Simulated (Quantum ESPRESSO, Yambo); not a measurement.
CdSe (F-43m), treated twice.

The structure is cubic, space group F-43m (No. 216). Conventional cell: a = 6.141 Å, b = 6.141 Å, c = 6.141 Å, α = 90.00°, β = 90.00°, γ = 90.00°. Cd has 4 Se at 2.66 Å nearest. Se has 4 Cd at 2.66 Å nearest. Farther neighbours and most contacts between anions are not listed.

```
Cd Se
1.0
     0.00000    3.07027    3.07027
     3.07027    0.00000    3.07027
     3.07027    3.07027    0.00000
Cd Se
1 1
Direct
  0.00000 0.00000 0.00000
  0.75000 0.75000 0.75000
```

The cell and positions are those that the Materials Project relaxed with its own functionals (PBE, PBE+U or r2SCAN), kept fixed.

The first (Yambo, G0W0 on PBE, norm-conserving files, 4×4×4 mesh, 173 bands, screening to 210.9 eV, Godby-Needs plasmon pole) moved the gap on the mesh from 0.55 eV to 1.19 eV.

What gap does the second give (Yambo, G0W0 on PBE, norm-conserving files, 4×4×4 mesh, 393 bands, screening to 326.5 eV, Godby-Needs plasmon pole)?

1.25 eV, that is +0.06 eV from the first. More bands and a higher cutoff deepen the correlation part, unequally for the two edges.

In the G0W0 run levels were corrected at 1 k point alone, so a gap called «on the mesh» is the least over those, and an edge elsewhere would be missed.

The 4×4×4 mesh is coarse for this cell, which bears on the long-range parts of exchange and screening.

Wall times in the study that this comes from, which may hold more runs than are used here (PBE, CdSe, 2 atoms, cutoff 104 Ry), all on 8 MPI ranks of Arm Neoverse V1, shared host:

| program | run | k-mesh | bands | wall time |
| --- | --- | --- | --- | --- |
| Quantum ESPRESSO's pw.x | SCF | 6×6×6 | – | 11 s |
| Quantum ESPRESSO's pw.x | states at fixed density | 4×4×4 | 393 | 54 s |

Each time is that of one step. Some steps read the files of earlier runs, which need not all be listed here.

[Paths, hosts, dates, memory and timing lines, banners, echoed tables and standing remarks are left out of the program output.]

[Logs are printed without paths, hosts, clocks, repeated set-up lines and the standing remarks that a program may print on its own settings, such as how far it seeks lower states.]

[Runs of the session that timed out or met a known fault of the program may be left out.]

[Hosts, paths, dates, database ids (printed as entryN), source tags and the programs' standing remarks are cut or masked in the printed files.]

[This study's Quantum ESPRESSO runs used version 7.5.]
